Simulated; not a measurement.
# GaP (F-43m): largest Born charge in size, a third of the trace against strain, fitted and tested on a withheld row

System: GaP (F-43m), 1 P and 1 Ga in the cell. From the study “GaP (F-43m): modes against biaxial strain in the (001) plane”.

Method: DFT PBE, scalar-relativistic, plane waves, PAW; PAW set soft_1. Settings shared by all rows: cutoff 420 eV. Only the zone centre was solved, so an instability at another wavevector cannot show here.

Stress is positive in compression; energies are extrapolated to zero smearing, and E0 is that at rest; the axis is the normal of the plane; the edges not held and the atoms are relaxed in each cell.

The table, with one value held back:

```csv
strain (%),"largest Born charge in size, a third of the trace (e)"
-4,2.1370
-3,2.1489
-2,2.1628
-1,2.1783
0,2.1962
1,?
2,2.2378
3,2.2614
4,2.2869
```

Choose a law, fit it, and give the withheld largest Born charge in size, a third of the trace (strain = 1 %).

**Law.** No simple law fixes how Z* follows the strain; it is smooth while the state stays the same, so a cubic is fitted. In symbols, Z* = c0 + c1 x + c2 x² + c3 x³, x in %, with largest Born charge in size, a third of the trace in e.

**Fit.** Least squares on 8 rows gives c0 = 2.19625, c1 = 0.01878, c2 = 9.8394e-4 and c3 = -2.8011e-6.

```csv
strain (%),computed,fit,computed − fit
-4,2.1370,2.13705,-0.00005
-3,2.1489,2.14884,0.00006
-2,2.1628,2.16265,0.00015
-1,2.1783,2.17846,-0.00016
0,2.1962,2.19625,-0.00005
2,2.2378,2.23772,0.00008
3,2.2614,2.26137,0.00003
4,2.2869,2.28693,-0.00003
```

At zero strain Z* changes by 0.855 % for each percent of strain.

**Prediction.** At strain = 1 % the law predicts 2.21601 e. The computed value is 2.2161 e, 0.00009 above the prediction (under 0.1 % of it). The row lies between fitted rows, so this is an interpolation. The miss is about equal to the rms residual of the fit, 0.00009.

Wall times in the study that this comes from, which may hold more runs than are used here (PBE, GaP, 2 atoms, cutoff 420 eV), all on 4 threads of Arm Neoverse V1, shared host:

| run | k-mesh | runs | wall time |
| --- | --- | --- | --- |
| cell relaxation | 8×8×8 | 1 | 2.6 s |
| cell relaxation | 12×12×12 | 9 | 2.9 to 12 s each |
| DFPT phonons | 12×12×12 | 9 | 34 s to 2.2 min each |

[Logs are printed without paths, hosts, clocks, repeated set-up lines and the standing remarks that a program may print on its own settings, such as how far it seeks lower states.]

[Hosts, paths, dates, database ids (printed as entryN), source tags and the programs' standing remarks are cut or masked in the printed files.]
